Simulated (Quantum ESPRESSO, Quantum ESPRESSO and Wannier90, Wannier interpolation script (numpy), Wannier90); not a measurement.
**CoO: anisotropy of the anomalous Hall effect**

Aim: see how the Hall vector of CoO follows the direction of the moments.

Calculated with Quantum ESPRESSO and Wannier90; PBE, plane waves, spinors with spin–orbit coupling; Wannier interpolation.

Report form: the programs' logs are mostly left out.

### Step 1. The structure

Symmetry: Fm-3m, No. 225, cubic system. The conventional cell has a = 4.263 Å, b = 4.263 Å, c = 4.263 Å, α = 90.00°, β = 90.00°, γ = 90.00°. Nearest to Co lie 6 O at 2.13 Å. Nearest to O lie 6 Co at 2.13 Å. Farther neighbours and most contacts between anions are not listed.

The cell is taken from the Crystallography Open Database. 

### Step 2. The state with spin–orbit coupling, Quantum ESPRESSO

Anomalous and spin Hall currents need spin–orbit coupling here, so the states are spinors from the start. The run fixes the density and the energy scale for the windows of the Wannier step. With the coupling on, the direction of the moments lowers the symmetry and decides which components may be finite.

Starting order: parallel moments, majority spin along (0.00, 0.00, 1.00).

File scf.in:

```
&control
  calculation = 'scf', prefix = 'w', outdir = './tmp', pseudo_dir = './pseudo'
/
&system
  ibrav = 0, nat = 2, ntyp = 2
  ecutwfc = 82
  occupations = 'smearing', smearing = 'fd', degauss = 0.003675
  nbnd = 31
  noncolin = .true., lspinorb = .true.
  starting_magnetization(1) = 0.265, angle1(1) = 0.0000, angle2(1) = 0.0000
/
&electrons
  conv_thr = 1e-09, mixing_beta = 0.4, mixing_mode = 'plain', electron_maxstep = 100
/
CELL_PARAMETERS angstrom
 0.00000000 2.13150000 2.13150000
 2.13150000 0.00000000 2.13150000
 2.13150000 2.13150000 0.00000000
ATOMIC_SPECIES
 Co 1.0 Co.upf
 O 1.0 O.upf
ATOMIC_POSITIONS crystal
 Co 0.00000000 0.00000000 0.00000000
 O 0.50000000 0.50000000 0.50000000
K_POINTS automatic
 8 8 8 0 0 0
```

Command:

```
$ OMP_NUM_THREADS=1 mpirun -n 4 pw.x -nk 4 -in scf.in > scf.out
```

The job ended after 29 s (4 MPI ranks of Intel Xeon Platinum 8488C (Sapphire Rapids), shared host).

Numbers from this step:

```
Fermi energy           : 14.14 eV
magnetization          : 0, 0, 2.97 μB
absolute magnetization : 2.99 μB
```

The run ends ferromagnetic, in the typed pattern.

### Step 3. Non-self-consistent run

This interface needs every point of a uniform mesh, without symmetry, and many empty states for the outer window.

File nscf.in:

```
&control
  calculation = 'nscf', prefix = 'w', outdir = './tmp', pseudo_dir = './pseudo', verbosity = 'low'
/
&system
  ibrav = 0, nat = 2, ntyp = 2
  ecutwfc = 82
  occupations = 'smearing', smearing = 'fd', degauss = 0.003675
  nbnd = 40
  noncolin = .true., lspinorb = .true.
  starting_magnetization(1) = 0.265, angle1(1) = 0.0000, angle2(1) = 0.0000
  nosym = .true., noinv = .true.
/
&electrons
  conv_thr = 1e-09, mixing_beta = 0.4, mixing_mode = 'plain', electron_maxstep = 100, diago_full_acc = .true.
/
CELL_PARAMETERS angstrom
 0.00000000 2.13150000 2.13150000
 2.13150000 0.00000000 2.13150000
 2.13150000 2.13150000 0.00000000
ATOMIC_SPECIES
 Co 1.0 Co.upf
 O 1.0 O.upf
ATOMIC_POSITIONS crystal
 Co 0.00000000 0.00000000 0.00000000
 O 0.50000000 0.50000000 0.50000000
K_POINTS crystal
216
 0.0000000000 0.0000000000 0.0000000000 0.00462963
 0.0000000000 0.0000000000 0.1666666667 0.00462963
 0.0000000000 0.0000000000 0.3333333333 0.00462963
 ... (the rest of the uniform mesh)
```

Command:

```
$ OMP_NUM_THREADS=1 mpirun -n 4 pw.x -nk 4 -in nscf.in > nscf.out
```

Wall time 58 s (4 MPI ranks); 3.8 min of CPU time.

### Step 4. Overlaps, projections and spin matrices

Overlaps between neighbouring points give spreads and the position operator; the spin matrices serve the spin current.

File pw2wan.in:

```
&inputpp
  outdir = './tmp', prefix = 'w', seedname = 'w'
  write_mmn = .true., write_amn = .true., write_spn = .true., spn_formatted = .true.
/
```

Command:

```
$ OMP_NUM_THREADS=1 mpirun -n 4 pw2wannier90.x -in pw2wan.in > pw2wannier90.out
```

Run time: 21 s. Hardware: 4 MPI ranks.

### Step 5. Wannier90

The subspace is chosen for smoothness across the zone with the frozen states kept; with no localisation steps the functions are the projections of the trial orbitals on that subspace.

File w.win:

```
num_wann = 20
num_bands = 32
exclude_bands = 1-8
dis_win_max = 35.36
dis_froz_max = 17.14
dis_num_iter = 40
dis_conv_tol = 1e-7
dis_mix_ratio = 0.8
num_iter = 0
conv_tol = 1e-6
conv_window = 4
num_print_cycles = 50
guiding_centres = true
spinors = true
spn_formatted = true
write_u_matrices = true
begin projections
f=0.000000,0.000000,0.000000:s;d
f=0.500000,0.500000,0.500000:s;p
end projections
begin unit_cell_cart
ang
 0.00000000 2.13150000 2.13150000
 2.13150000 0.00000000 2.13150000
 2.13150000 2.13150000 0.00000000
end unit_cell_cart
begin atoms_frac
Co 0.00000000 0.00000000 0.00000000
O 0.50000000 0.50000000 0.50000000
end atoms_frac
mp_grid = 6 6 6
begin kpoints
 0.0000000000 0.0000000000 0.0000000000
 0.0000000000 0.0000000000 0.1666666667
 0.0000000000 0.0000000000 0.3333333333
 ... (the rest of the uniform mesh)
end kpoints
```

Command:

```
$ OMP_NUM_THREADS=1 mpirun -n 4 wannier90.x w > wannier90.out
```

This step gave:

```yaml
gauge_invariant_spread: 11.82 Å²
diagonal_spread: 1.83e-6 Å²
off_diagonal_spread: 3.017 Å²
total_spread: 14.84 Å²
```

Interpolated by postw90 (geninterp) along a path through the zone, the model misses the run's bands near the Fermi energy by 7.8 meV r.m.s. (112 meV at most).

### Step 6. Interpolation on dense meshes

Now the model is summed over the zone. Several meshes show the convergence; the finer ones use the symmetry of the state to skip equivalent points.

A script takes Wannier90's subspace and gauge as they are, with no iterations of its own, and reads the exact spin matrices. Pairs of states closer than 0.02 eV are damped in the spin and orbital sums (the key broadening serves the optics alone). Meshes are rounded to multiples of the Wannier mesh, and the results are averaged over the point group, which imposes its zeros and equalities. Vectors are given as (σ_yz, σ_zx, σ_xy). The axis is that of the majority spin, which the programs print as a positive magnetization (up less down electrons); the magnetic moment of electrons points against their spin, so papers that count along it give the other sign.

File berry.in:

```
seed = w
model = wannier90
reduce_mesh = true
fermi_energy = 14.13773
temperature = 200
threads = 4
electrons = 15
moments = 0.000 -0.000 2.522  0.000 -0.000 0.342
meshes = 42 42 42  84 84 84  126 126 126
outer_window = -6.28 35.36
frozen_window = -6.28 17.14
broadening = 0.05
plane = -0.0 -0.5 -0.5  0 1 0  0 0 1
plane_points = 61
node_window = 0.2
node_mesh = 14
```

Command:

```
$ python berry.py berry.in
```

Run time: 90 s. Hardware: 4 threads; peak memory 0.36 GiB; 5.4 min of CPU time.

The model follows the run's bands within 1.5 eV of the Fermi energy to 7.8 meV r.m.s. and 112 meV at worst, inside the 50 and 400 meV that were set as limits.

On the meshes from coarse to fine the Hall conductivity along the spin axis at 200 K reads -943, -942 and -942 S/cm. The last step changes it by under 1 %, so at the Fermi energy the sum has settled for this model.

On the meshes from coarse to fine the spin Hall component z:xy at 200 K reads -472, -471 and -472 (hbar/e) S/cm. The last step changes it by under 1 %, so at the Fermi energy the sum has settled for this model.

T = 200 K, mesh [126, 126, 126]. Table of anomalous Hall conductivity, xy by shift of the Fermi energy, zero at the neutral filling:

| shift of the Fermi energy (eV) | anomalous Hall conductivity, xy (S/cm) |
| --- | --- |
| -1.50 | 7.8 |
| -1.35 | 15.4 |
| -1.20 | -1.8 |
| -1.05 | 65 |
| -0.95 | 51.4 |
| -0.80 | -35.9 |
| -0.65 | -39.5 |
| -0.50 | 2.2 |
| -0.35 | 139 |
| -0.20 | -88.2 |
| -0.05 | -604 |
| 0.00 | -942 |
| 0.05 | -961 |
| 0.20 | -55.9 |
| 0.35 | 22.8 |
| 0.50 | 29.8 |
| 0.65 | 41 |
| 0.80 | 50 |
| 0.95 | 67 |
| 1.05 | 114 |
| 1.20 | 67.3 |
| 1.35 | 33.2 |
| 1.50 | 18.3 |

T = 200 K, mesh [126, 126, 126]. Spin Hall conductivity, z:xy against shift of the Fermi energy, zero at the neutral filling:

shift of the Fermi energy (eV), spin Hall conductivity, z:xy ((hbar/e) S/cm) and a bar from the least value:
```
    -1.50        -33 #########################
    -1.40        -35 #########################
    -1.30        -30 #########################
    -1.20        -24 ##########################
    -1.10          0 ###########################
    -1.00         37 #############################
    -0.90         24 ############################
    -0.80         10 ###########################
    -0.65         -5 ###########################
    -0.55          2 ###########################
    -0.45         20 ############################
    -0.35         56 ##############################
    -0.25         52 ##############################
    -0.15       -112 #####################
    -0.05       -310 ##########
     0.00       -472 #
     0.05       -482 
     0.15       -212 ###############
     0.25         -1 ###########################
     0.35          5 ###########################
     0.45          7 ###########################
     0.55          9 ###########################
     0.65         12 ############################
     0.80         17 ############################
     0.90         21 ############################
     1.00         27 ############################
     1.10         35 #############################
     1.20         15 ############################
     1.30          5 ###########################
     1.40          0 ###########################
     1.50         -3 ###########################
```

### Step 7. The state with spin–orbit coupling, Quantum ESPRESSO

The moments are set along another axis, and the chain is run anew.

Starting order: parallel moments, majority spin along (0.58, 0.58, 0.58).

Edit scf.in of step 2 so:

```diff
@@ -9,3 +9,3 @@
   noncolin = .true., lspinorb = .true.
-  starting_magnetization(1) = 0.265, angle1(1) = 0.0000, angle2(1) = 0.0000
+  starting_magnetization(1) = 0.265, angle1(1) = 54.7356, angle2(1) = 45.0000
 /
```

Command:

```
$ OMP_NUM_THREADS=1 mpirun -n 4 pw.x -nk 4 -in scf.in > scf.out
```

The job ended after 34 s (4 MPI ranks).

Read from the output:

```
Fermi energy           : 14.14 eV
magnetization          : 1.71, 1.71, 1.71 μB
absolute magnetization : 2.99 μB
```

The run ends ferromagnetic, in the typed pattern.

### Step 8. Wannier90

Wannier90 is run for this member, with no localisation steps.

w.win is that of step 5.

Command:

```
$ OMP_NUM_THREADS=1 mpirun -n 4 wannier90.x w > wannier90.out
```

This step gave:

| Quantity | Value |
| --- | --- |
| gauge-invariant spread | 11.82 Å² |
| diagonal spread | 1.84e-6 Å² |
| off-diagonal spread | 3.017 Å² |
| total spread | 14.84 Å² |

Interpolated by postw90 (geninterp) along a path through the zone, the model misses the run's bands near the Fermi energy by 7.8 meV r.m.s. (112 meV at most).

### Step 9. Sums over the zone

The same sums are made on Wannier90's model.

Edit berry.in of step 6 so:

```diff
@@ -3,3 +3,3 @@
 reduce_mesh = true
-fermi_energy = 14.13773
+fermi_energy = 14.13777
 temperature = 200
@@ -7,3 +7,3 @@
 electrons = 15
-moments = 0.000 -0.000 2.522  0.000 -0.000 0.342
+moments = 1.456 1.456 1.456  0.198 0.198 0.198
 meshes = 42 42 42  84 84 84  126 126 126
```

Command:

```
$ python berry.py berry.in
```

Run time: 1.7 min. Hardware: 4 threads; peak memory 0.36 GiB.

The model follows the run's bands within 1.5 eV of the Fermi energy to 7.8 meV r.m.s. and 112 meV at worst, inside the 50 and 400 meV that were set as limits.

On the meshes from coarse to fine the Hall conductivity along the spin axis at 200 K reads -758, -706 and -749 S/cm. The last step changes it by about 6 %.

T = 200 K, mesh [126, 126, 126]. The anomalous Hall conductivity, yz = zx = xy by shift of the Fermi energy, zero at the neutral filling:

```csv
shift of the Fermi energy (eV),"anomalous Hall conductivity, yz = zx = xy (S/cm)"
-1.50,6.1
-1.40,7
-1.30,0.7
-1.20,-5.9
-1.10,21.8
-1.00,63.3
-0.90,41.6
-0.80,3.2
-0.65,0.1
-0.55,1.6
-0.45,12.4
-0.35,38.6
-0.25,-15.3
-0.15,-223
-0.05,-255
0.00,-432
0.05,-537
0.15,-352
0.25,67.7
0.35,36.8
0.45,39.9
0.55,48
0.65,48
0.80,41.4
0.90,49.9
1.00,58.6
1.10,88.3
1.20,44.7
1.30,30.1
1.40,29.9
1.50,20.9
```

### Step 10. The runs together

```csv
run,Hall conductivity along the spin axis (S/cm),"miss along the path near the Fermi energy, r.m.s. (eV)",Hall vector (S/cm)
"spin along (0.00, 0.00, 1.00)",-942,0.0078,"(0, 0, -942)"
"spin along (0.58, 0.58, 0.58)",-749,0.0078,"(-432, -432, -432)"
```

### Step 11. Outcome

```
Hall conductivity along the spin axis, spin along (0.00, 0.00, 1.00) : -942 S/cm
Hall conductivity along the spin axis, spin along (0.58, 0.58, 0.58) : -749 S/cm
```

What this shows: The part along the spin axis is -942 and -749 S/cm for the axes in turn, a spread of 20 % of the largest, against a last mesh step of up to 42 S/cm. The free energies of the axes agree within 0.05 meV a cell, too close to name an easy axis. Only the intrinsic part is computed; wherever there are carriers, scattering adds side-jump and skew parts of either sign. The typed magnetic state was kept; it was not shown to be the lowest, and a real sample may order otherwise. Without a Hubbard U, semilocal functionals describe the d shells of such compounds poorly.

[Logs and program files are shortened in this print: banners, set-up blocks, solver, clock and traceback lines can be left out without a mark of their own.]

[Logs are printed without paths, hosts, clocks, repeated set-up lines and the standing remarks that a program may print on its own settings, such as how far it seeks lower states.]

[Hosts, paths, dates, database ids (printed as entryN), source tags and the programs' standing remarks are cut or masked in the printed files.]

[Where a cell is said to come from a database of computed structures, the database is the Materials Project.]

[Lattice constants of own cells that a recipe calls measured were typed without a cited source.]

[This study's Quantum ESPRESSO runs used version 7.5.]
